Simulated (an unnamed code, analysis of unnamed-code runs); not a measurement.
# Al2ZnS4 (Fd-3m): Al_i (4-fold void), q = +1

Wanted: the geometry of Al_i (4-fold void) at charge +1 in Al2ZnS4 (Fd-3m), and the states that it brings. We take a cell of 56 host atoms with 1 Al put in.

Method: plane-wave PAW DFT, PBEsol; relaxation and single points of a defect supercell at fixed charge in a uniform background, in the unnamed code.

## Step 1: Set-up

The cell holds 57 atoms: 17 Al, 8 Zn and 32 S. Its edges and angles: a = 9.974 Å, b = 9.974 Å, c = 9.974 Å, α = 90.0°, β = 90.0°, γ = 90.0°. It derives from Al2ZnS4 (space group Fd-3m). Nearest the centre at fractional (0.413, 0.125, 0.337): Al57 at 0.00 Å, S25 at 2.22 Å, S47 at 2.22 Å, Zn17 at 2.23 Å, Zn23 at 2.23 Å, S33 at 2.64 Å, S30 at 2.64 Å, Al11 at 2.99 Å. The cell carries charge +1.

The host's dielectric constants go in as inputs: 6.54 for the electrons alone, 11.03 with the ions, from a response run on this crystal (DFPT, PBEsol) at that run's own cell.

The cell's shortest repeat is 10.0 Å.

## Step 2: Relaxation, PBEsol

Random displacements of about 0.05 Å break the site symmetry at the start, so that the relaxation can reach a distorted minimum if there is one. Forces are taken at the zone centre alone. The cell holds 1 electron fewer than the neutral one, with a uniform background that keeps it neutral on the whole.

File qp1.relax_smeared/input.yaml:

```yaml
crystal:
  lattice:
    - [9.97351626, 0.0, 0.0]
    - [0.0, 9.97351626, 0.0]
    - [0.0, 0.0, 9.97351626]
  atoms:
    - { symbol: Al, position: [0.375, 0.375, 0.625] }
    - { symbol: Al, position: [0.375, 0.875, 0.125] }
    - { symbol: Al, position: [0.875, 0.375, 0.125] }
    - { symbol: Al, position: [0.875, 0.875, 0.625] }
    - { symbol: Al, position: [0.375, 0.125, 0.875] }
    - { symbol: Al, position: [0.375, 0.625, 0.375] }
    - { symbol: Al, position: [0.875, 0.125, 0.375] }
    - { symbol: Al, position: [0.875, 0.625, 0.875] }
    - { symbol: Al, position: [0.125, 0.125, 0.625] }
    - { symbol: Al, position: [0.125, 0.625, 0.125] }
    - { symbol: Al, position: [0.625, 0.125, 0.125] }
    - { symbol: Al, position: [0.625, 0.625, 0.625] }
    - { symbol: Al, position: [0.125, 0.375, 0.875] }
    - { symbol: Al, position: [0.125, 0.875, 0.375] }
    - { symbol: Al, position: [0.625, 0.375, 0.375] }
    - { symbol: Al, position: [0.625, 0.875, 0.875] }
    - { symbol: Zn, position: [0.25, 0.25, 0.25] }
    - { symbol: Zn, position: [0.25, 0.75, 0.75] }
    - { symbol: Zn, position: [0.75, 0.25, 0.75] }
    - { symbol: Zn, position: [0.75, 0.75, 0.25] }
    - { symbol: Zn, position: [0.0, 0.0, 0.0] }
    - { symbol: Zn, position: [0.0, 0.5, 0.5] }
    - { symbol: Zn, position: [0.5, 0.0, 0.5] }
    - { symbol: Zn, position: [0.5, 0.5, 0.0] }
    - { symbol: S, position: [0.38407402, 0.11592598, 0.11592598] }
    - { symbol: S, position: [0.38407402, 0.61592598, 0.61592598] }
    - { symbol: S, position: [0.88407402, 0.11592598, 0.61592598] }
    - { symbol: S, position: [0.88407402, 0.61592598, 0.11592598] }
    - { symbol: S, position: [0.36592598, 0.36592598, 0.86592598] }
    - { symbol: S, position: [0.36592598, 0.86592598, 0.36592598] }
    - { symbol: S, position: [0.86592598, 0.36592598, 0.36592598] }
    - { symbol: S, position: [0.86592598, 0.86592598, 0.86592598] }
    - { symbol: S, position: [0.38407402, 0.38407402, 0.38407402] }
    - { symbol: S, position: [0.38407402, 0.88407402, 0.88407402] }
    - { symbol: S, position: [0.88407402, 0.38407402, 0.88407402] }
    - { symbol: S, position: [0.88407402, 0.88407402, 0.38407402] }
    - { symbol: S, position: [0.36592598, 0.13407402, 0.63407402] }
    - { symbol: S, position: [0.36592598, 0.63407402, 0.13407402] }
    - { symbol: S, position: [0.86592598, 0.13407402, 0.13407402] }
    - { symbol: S, position: [0.86592598, 0.63407402, 0.63407402] }
    - { symbol: S, position: [0.13407402, 0.36592598, 0.63407402] }
    - { symbol: S, position: [0.13407402, 0.86592598, 0.13407402] }
    - { symbol: S, position: [0.63407402, 0.36592598, 0.13407402] }
    - { symbol: S, position: [0.63407402, 0.86592598, 0.63407402] }
    - { symbol: S, position: [0.13407402, 0.13407402, 0.86592598] }
    - { symbol: S, position: [0.13407402, 0.63407402, 0.36592598] }
    - { symbol: S, position: [0.63407402, 0.13407402, 0.36592598] }
    - { symbol: S, position: [0.63407402, 0.63407402, 0.86592598] }
    - { symbol: S, position: [0.11592598, 0.38407402, 0.11592598] }
    - { symbol: S, position: [0.11592598, 0.88407402, 0.61592598] }
    - { symbol: S, position: [0.61592598, 0.38407402, 0.61592598] }
    - { symbol: S, position: [0.61592598, 0.88407402, 0.11592598] }
    - { symbol: S, position: [0.11592598, 0.11592598, 0.38407402] }
    - { symbol: S, position: [0.11592598, 0.61592598, 0.88407402] }
    - { symbol: S, position: [0.61592598, 0.11592598, 0.88407402] }
    - { symbol: S, position: [0.61592598, 0.61592598, 0.38407402] }
    - { symbol: Al, position: [0.413281, 0.125, 0.336719] }
  host:
    repeats: [1, 1, 1]
    atoms:
      - { symbol: Al, position: [0.375, 0.375, 0.625] }
      - { symbol: Al, position: [0.375, 0.875, 0.125] }
      # ... 54 more atoms of the perfect host
total_charge: 1
basis:
  ecutwfc: 420
  xc_grid: 2
hamiltonian:
  xc: pbesol
  pseudopotentials: { kind: paw, paw: { folder: soft_1 }, xc_functional: pbe }
kpoints:
  mp_grid: { grid: [1, 1, 1] }
scf:
  occupations: { method: fermi_dirac, width: 0.01 }
  max_iter: 80
output:
  forces: true
  charged_corrections:
    epsilon: 6.54
    static_epsilon: 11.03
    defect_position: [0.413281, 0.125, 0.336719]
relax:
  f_tol: 0.01
  max_steps: 80
  random_displacement: { amplitude: 0.05, seed: 639 }
checkpoint:
  write: "../qp1.relax_smeared.run"
  compress: false
  write_wavefunctions: true
  write_every: 100000
```

Run with:

```bash
dft run input.yaml --threads 4 --pin off --max-ram 7536MiB --backend cpu --events-out ev --progress --plain --runs-dir out
```

Numbers of over 12 decimals in the logs are rounded to 6 here.

What it wrote:

```text
[... repeated set-up lines and file paths are left out, and long positions are rounded to six places ...]
Engine: dft, aarch64-unknown-linux-gnu
Pseudopotentials: kind: paw
Pseudopotential: Al, paw, valence charge 3, recommended cutoff 420 eV (normal), soft_1/Al.paw
Pseudopotential: Zn, paw, valence charge 12, recommended cutoff 420 eV (normal), soft_1/Zn.paw
Pseudopotential: S, paw, valence charge 6, recommended cutoff 420 eV (normal), soft_1/S.paw
Functional definition: PBEsol
  exchange = pbesol_x
  correlation = pbesol_c
Crystal: 57 atoms, lattice volume = 992.076 Å³
Basis set: ecut = 420 eV, 19381 PW (Γ), exchange–correlation on 144×144×144 points (8 copies of the dense FFT grid, shifted against one another)
Bands: 226, of which v1, the nominal top of the filled ones, is band 169 counted from 1 (168 counted from 0)
Symmetry: 1 space group operations
k-points: 1
Non-local potential: Al, projectors of the file, l = 0: 2, l = 1: 2, l = 2: 1
Non-local potential: Zn, projectors of the file, l = 0: 2, l = 1: 2, l = 2: 3, l = 3: 1
Non-local potential: S, projectors of the file, l = 0: 2, l = 1: 2, l = 2: 1
PAW form: soft (Blöchl's): semilocal exchange-correlation on the pseudo side does not see the compensation charge
PAW frozen core: Al, regenerated for the run's functional, and the local potential with it (the file was generated under x = pbe(κ = 0.804, μ = 0.219515), c = pbe(β = 0.066725))
PAW frozen core: Zn, regenerated for the run's functional, and the local potential with it (the file was generated under x = pbe(κ = 0.804, μ = 0.219515), c = pbe(β = 0.066725))
PAW frozen core: S, regenerated for the run's functional, and the local potential with it (the file was generated under x = pbe(κ = 0.804, μ = 0.219515), c = pbe(β = 0.066725))
PAW one-centre angular grid: Al, 110 points (default); XC on 64 Gauss nodes
PAW one-centre angular grid: Zn, 590 points (default); XC on 64 Gauss nodes
PAW one-centre angular grid: S, 110 points (default); XC on 64 Gauss nodes
Initial density: superposition of atomic densities (chi_scale 0.1, normalization cell, long waves kept (reshape's long-wave potential 0.14 eV rms))
Initial wavefunctions: pseudopotential atomic-orbital guess
Functional: x = pbesol(κ = 0.804, μ = 0.123457), c = pbesol(β = 0.046)
SCF iter   1: F=—  HF=-63549.757003 eV  |F-HF|=—  |Δ(HF+E_count)|=         —  Δρ=5.54e-2  dr2=2.35e1  ethr=3.10e-3  ⟨swp⟩=9.0  Hψ=1261  notcnv=0  defer=34
preconditioner: auto → Resta (q_TF=auto, 2.280 Å⁻¹)  ε∞=4.7  [insulator: Δε(μ)=1.101 eV  Ē_g=11.198 eV  σ=0.010 eV  W_gap=1.00  n_scr=202 (ndim 8)  ℏωp=21.7 eV  f_vac=0.000  D(μ)=0.00/eV (n_scr^D=0)  ε∞_Penn≈4.7]
SCF iter   2: F=—  HF=-63543.676551 eV  |F-HF|=—  |Δ(HF+E_count)|=    6.08e0  Δρ=2.04e-2  dr2=3.83e0  ethr=3.10e-3  ⟨swp⟩=3.0  Hψ=405  notcnv=0  defer=53
SCF iter   3: F=—  HF=-63542.548590 eV  |F-HF|=—  |Δ(HF+E_count)|=    1.13e0  Δρ=1.26e-2  dr2=1.21e0  ethr=1.13e-3  ⟨swp⟩=2.0  Hψ=401  notcnv=0  defer=53
SCF iter   4: F=—  HF=-63542.282571 eV  |F-HF|=—  |Δ(HF+E_count)|=   2.66e-1  Δρ=5.07e-3  dr2=1.42e-1  ethr=3.57e-4  ⟨swp⟩=3.0  Hψ=315  notcnv=0  defer=53
SCF iter   5: F=—  HF=-63542.297842 eV  |F-HF|=—  |Δ(HF+E_count)|=   1.53e-2  Δρ=1.39e-3  dr2=1.29e-2  ethr=4.21e-5  ⟨swp⟩=3.0  Hψ=402  notcnv=0  defer=53
SCF iter   6: F=—  HF=-63542.297515 eV  |F-HF|=—  |Δ(HF+E_count)|=   3.27e-4  Δρ=1.00e-3  dr2=5.54e-3  ethr=3.82e-6  ⟨swp⟩=3.0  Hψ=454  notcnv=0  defer=53
SCF iter   7: F=—  HF=-63542.295835 eV  |F-HF|=—  |Δ(HF+E_count)|=   1.68e-3  Δρ=3.07e-4  dr2=7.34e-4  ethr=1.64e-6  ⟨swp⟩=2.0  Hψ=314  notcnv=0  defer=53
SCF iter   8: F=—  HF=-63542.297474 eV  |F-HF|=—  |Δ(HF+E_count)|=   1.64e-3  Δρ=7.14e-5  dr2=9.10e-5  ethr=2.17e-7  ⟨swp⟩=2.0  Hψ=309  notcnv=0  defer=53
SCF iter   9: F=—  HF=-63542.297508 eV  |F-HF|=—  |Δ(HF+E_count)|=   3.34e-5  Δρ=4.92e-5  dr2=1.39e-5  ethr=2.69e-8  ⟨swp⟩=2.0  Hψ=310  notcnv=0  defer=53
SCF iter  10: F=—  HF=-63542.297515 eV  |F-HF|=—  |Δ(HF+E_count)|=   7.60e-6  Δρ=3.77e-5  dr2=7.74e-6  ethr=7.40e-10  ⟨swp⟩=5.0  Hψ=874  notcnv=0
SCF iter  11: F=-63542.297512 eV  HF=-63542.297512 eV  |F-HF|=8.50e-8  |Δ(HF+E_count)|=   2.82e-6  Δρ=7.12e-6  dr2=3.42e-7  ethr=7.40e-10  ⟨swp⟩=4.0  Hψ=853  notcnv=0
SCF 1 converged in 11 iterations: F = -63542.297512 eV  dr2 = 3.42e-7
  greatest PAW one-centre occupation: 0.984 electrons in one spin orbital (limit 2), on the Zn atom at site 22 (counted from 0), in its partial waves of l = 2
relax step   1: F+E_penalty+E_count = -63542.29751223 eV  Δ(F+E_penalty+E_count) = +0.000e0 eV  max|allowed force component| = 3.349e0 eV/Å  Δτ_max = 0.0000 Å  (11 SCF iters, dr2 threshold 2.50e-6 eV, accepted)
[... the SCF cycles and remarks between the steps are left out from here to the last step ...]
relax step   2: F+E_penalty+E_count = -63543.84388441 eV  Δ(F+E_penalty+E_count) = -1.546e0 eV  max|allowed force component| = 1.804e0 eV/Å  Δτ_max = 0.1438 Å  (6 SCF iters, dr2 threshold 1.00e-4 eV, accepted)
relax step   3: F+E_penalty+E_count = -63544.51839117 eV  Δ(F+E_penalty+E_count) = -6.745e-1 eV  max|allowed force component| = 5.645e-1 eV/Å  Δτ_max = 0.2000 Å  (6 SCF iters, dr2 threshold 1.00e-4 eV, accepted)
relax step   4: F+E_penalty+E_count = -63544.64273342 eV  Δ(F+E_penalty+E_count) = -1.243e-1 eV  max|allowed force component| = 7.244e-2 eV/Å  Δτ_max = 0.2000 Å  (6 SCF iters, dr2 threshold 3.12e-5 eV, accepted)
relax step   5: F+E_penalty+E_count = -63544.64112843 eV  Δ(F+E_penalty+E_count) = +1.605e-3 eV  max|allowed force component| = 1.138e-1 eV/Å  Δτ_max = 0.0416 Å  (7 SCF iters, dr2 threshold 3.28e-7 eV, rejected (line search))
relax step   6: F+E_penalty+E_count = -63544.64859707 eV  Δ(F+E_penalty+E_count) = -5.864e-3 eV  max|allowed force component| = 1.988e-2 eV/Å  Δτ_max = 0.0203 Å  (7 SCF iters, accepted)
SCF iter   1: F=—  HF=-63544.649321 eV  |F-HF|=—  |Δ(HF+E_count)|=         —  Δρ=5.56e-4  dr2=1.93e-3  ethr=6.86e-6  ⟨swp⟩=6.0  Hψ=713  notcnv=0  defer=53
SCF iter   2: F=—  HF=-63544.648799 eV  |F-HF|=—  |Δ(HF+E_count)|=   5.21e-4  Δρ=2.93e-4  dr2=4.70e-4  ethr=5.70e-7  ⟨swp⟩=2.0  Hψ=352  notcnv=0  defer=53
SCF iter   3: F=—  HF=-63544.648665 eV  |F-HF|=—  |Δ(HF+E_count)|=   1.34e-4  Δρ=5.51e-5  dr2=1.94e-5  ethr=1.39e-7  ⟨swp⟩=2.0  Hψ=335  notcnv=0  defer=53
SCF iter   4: F=—  HF=-63544.649520 eV  |F-HF|=—  |Δ(HF+E_count)|=   8.54e-4  Δρ=3.45e-5  dr2=6.88e-6  ethr=5.74e-9  ⟨swp⟩=3.0  Hψ=351  notcnv=0  defer=53
SCF iter   5: F=—  HF=-63544.649518 eV  |F-HF|=—  |Δ(HF+E_count)|=   2.32e-6  Δρ=1.02e-5  dr2=6.87e-7  ethr=2.03e-9  ⟨swp⟩=2.0  Hψ=310  notcnv=0  defer=53
SCF iter   6: F=-63544.649517 eV  HF=-63544.649517 eV  |F-HF|=4.32e-8  |Δ(HF+E_count)|=   1.61e-7  Δρ=2.77e-6  dr2=6.30e-8  ethr=2.96e-11  ⟨swp⟩=5.0  Hψ=873  notcnv=0
SCF 7 converged in 6 iterations: F = -63544.649517 eV  dr2 = 6.30e-8
relax step   7: F+E_penalty+E_count = -63544.64951731 eV  Δ(F+E_penalty+E_count) = -9.202e-4 eV  max|allowed force component| = 2.402e-3 eV/Å  Δτ_max = 0.0213 Å  (6 SCF iters, accepted)
NSCF: frozen V_eff on 1 k-points
the band table was solved once a step of the walk had ended and its energy, with any forces and stress, was formed, with the checks that follow a solve (1168 applications of the Hamiltonian). They found nothing against the state; [...]
SCF converged after 6 iterations
Free energy (F): -63544.649517 eV
Harris-Foulkes:  -63544.649517 eV  (|F-HF|=4.32e-8)
Internal energy: -63544.649517 eV  (E = F + TS)
E sigma→0 (E₀):  -63544.649517 eV
Fermi energy:    8.291693 eV
--- Per-component energies (eV) ---
  E_band       = 366.320475
  E_kinetic    = 5022.523304
  E_local      = -22132.796481  (includes V_loc(G=0)·N_el)
  E_nonlocal   = 7827.360622
  E_hartree    = 8480.595685
  E_xc         = -4103.854654
  E_vxc        = -3592.602112  (∫ρ·V_xc dr)
  E_paw        = -41591.733060  (= ΣΔE_a)
  E_vpaw       = -3719.368497  (= ΣTr[D̂ρ^β])
  E_aug_tail   = -0.001962  (compensation charges beyond the density's cutoff)
  E_ewald      = -17055.429562
  E_core_change = 8.686591  (= ΣΔE_core)
  E_smearing   = -0.000000  (= −TS)
  E_closure    = -0.000000  (closes the sum)
  E_deformation_potential = 13.631682  (in the stress; not in F)
  Σ components = -63544.649517   (vs F -63544.649517, Δ=0.00e0)
--- Forces (eV/Å), atoms counted from 1 ---
  atom   1  Al     0.00008384    -0.00011244     0.00005622
  atom   2  Al    -0.00055362    -0.00000513     0.00036101
  [... 8 atoms left out ...]
  atom  11  Al    -0.00012360    -0.00013730     0.00038911
  [... 5 atoms left out ...]
  atom  17  Zn     0.00240175    -0.00109725     0.00015780
  [... 5 atoms left out ...]
  atom  23  Zn     0.00020893     0.00062319    -0.00211020
  [... 1 atom left out ...]
  atom  25  S     -0.00037875    -0.00023293     0.00047164
  [... 4 atoms left out ...]
  atom  30  S     -0.00002115     0.00146246     0.00019733
  [... 2 atoms left out ...]
  atom  33  S     -0.00055191    -0.00056509    -0.00001777
  [... 3 atoms left out ...]
  atom  37  S      0.00063990    -0.00032225    -0.00095578
  [... 9 atoms left out ...]
  atom  47  S     -0.00134198    -0.00028269     0.00035378
  [... 5 atoms left out ...]
  atom  53  S      0.00085364     0.00045781    -0.00011070
  [... 3 atoms left out ...]
  atom  57  Al    -0.00095792     0.00016126     0.00161055
  max |Σ_I F_I| component: 2.63e-5 eV/Å
--- Charged-cell corrections in eV (Makov–Payne, q = +1.000 e, ε = 11.030) ---
  F (periodic)     = -63544.649517  (uncorrected; the corrections below are reported, never added to it)
  E_corr1          = +0.185696  (monopole, q²α_M/2εL)
  F Makov-Payne    = -63544.463821  (F + E_corr1; no measured alignment; for a localised charge, not one spread in a band: unchecked)
  no potential alignment in this run, which stands beside a crystal: run the host's input off dft write-host-input, and read the two finished runs by dft place-levels (neither reads a slab, a wire or a sheet, whose cell leaves a vacuum)
--- Band table (eV) ---
  k-point 0: bands = ["-7.5913", "-6.8458", "-6.8132", "-6.7479", [... 218 left out ...] "13.6012", "13.6012", "13.6953", "13.6953"]
--- Relaxed structure (7 steps of the walk, 6 accepted, 0 SCFs on fresh bases) ---
  F+E_penalty+E_count = -63544.64951731 eV   max|allowed force component| = 2.402e-3 eV/Å
  atoms:
    - { symbol: Al, position: [0.376067, 0.378537, 0.627810] }
    - { symbol: Al, position: [0.376077, 0.871089, 0.120363] }
    [... 8 atoms left out ...]
    - { symbol: Al, position: [0.629816, 0.124805, 0.120372] }
    [... 5 atoms left out ...]
    - { symbol: Zn, position: [0.229228, 0.271526, 0.227544] }
    [... 5 atoms left out ...]
    - { symbol: Zn, position: [0.522638, -0.021867, 0.520962] }
    [... 1 atom left out ...]
    - { symbol: S, position: [0.381058, 0.119834, 0.121543] }
    [... 4 atoms left out ...]
    - { symbol: S, position: [0.371084, 0.872210, 0.369104] }
    [... 2 atoms left out ...]
    - { symbol: S, position: [0.381101, 0.377358, 0.379119] }
    [... 3 atoms left out ...]
    - { symbol: S, position: [0.371025, 0.129848, 0.626690] }
    [... 9 atoms left out ...]
    - { symbol: S, position: [0.628680, 0.129774, 0.369131] }
    [... 5 atoms left out ...]
    - { symbol: S, position: [0.123523, 0.119753, 0.379146] }
    [... 3 atoms left out ...]
    - { symbol: Al, position: [0.376251, 0.124786, 0.373897] }
```

It took 44 s on 4 threads of Arm Neoverse V1, shared host; peak memory 1.1 GiB.

Step by step:

```csv
step,energy less that of the first step (eV),largest force component (eV/Å)
1,0.0000,3.3485
2,-1.5464,1.8037
3,-2.2209,0.5645
4,-2.3452,0.0724
5,-2.3436,0.1138
6,-2.3511,0.0199
7,-2.3520,0.0024
```

Relaxation step 5 was tried and not accepted.

The atoms that moved most (Å, from the sites as typed, ahead of the random displacement, the mean shift of all atoms taken out):

```csv
atom,dx,dy,dz,length
Al57,-0.373,0.000,0.373,0.528
Zn17,-0.211,0.217,-0.222,0.375
Zn23,0.222,-0.216,0.211,0.375
S49,-0.119,0.125,-0.132,0.217
S44,0.132,-0.125,0.118,0.217
Al13,-0.023,0.030,-0.088,0.096
Al4,0.088,-0.030,0.023,0.096
S53,0.072,0.040,-0.047,0.095
```

The largest force component ends at 0.0024 eV/Å, within the tolerance of 0.01 eV/Å. The energy fell by 2.35 eV, counted from the randomly displaced start.

Neighbours of Al57 at the end:

```
atom  distance (Å)
 S25         2.518
 S47         2.519
 S33         2.520
 S30         2.520
 S53         2.522
 S37         2.522
Zn23         2.534
Zn17         2.534
```

[end of part 1 of 2]

[Logs are printed without paths, hosts, clocks, repeated set-up lines and the standing remarks that a program may print on its own settings, such as how far it seeks lower states.]

[Hosts, paths, dates, database ids (printed as entryN), source tags and the programs' standing remarks are cut or masked in the printed files.]

[A defect's name tells the site on which it was built; relaxed atoms can leave that site.]

[For some hosts the program warned that the k-mesh of the response run may be too coarse for force constants and the static dielectric constant; such warnings are not shown here.]
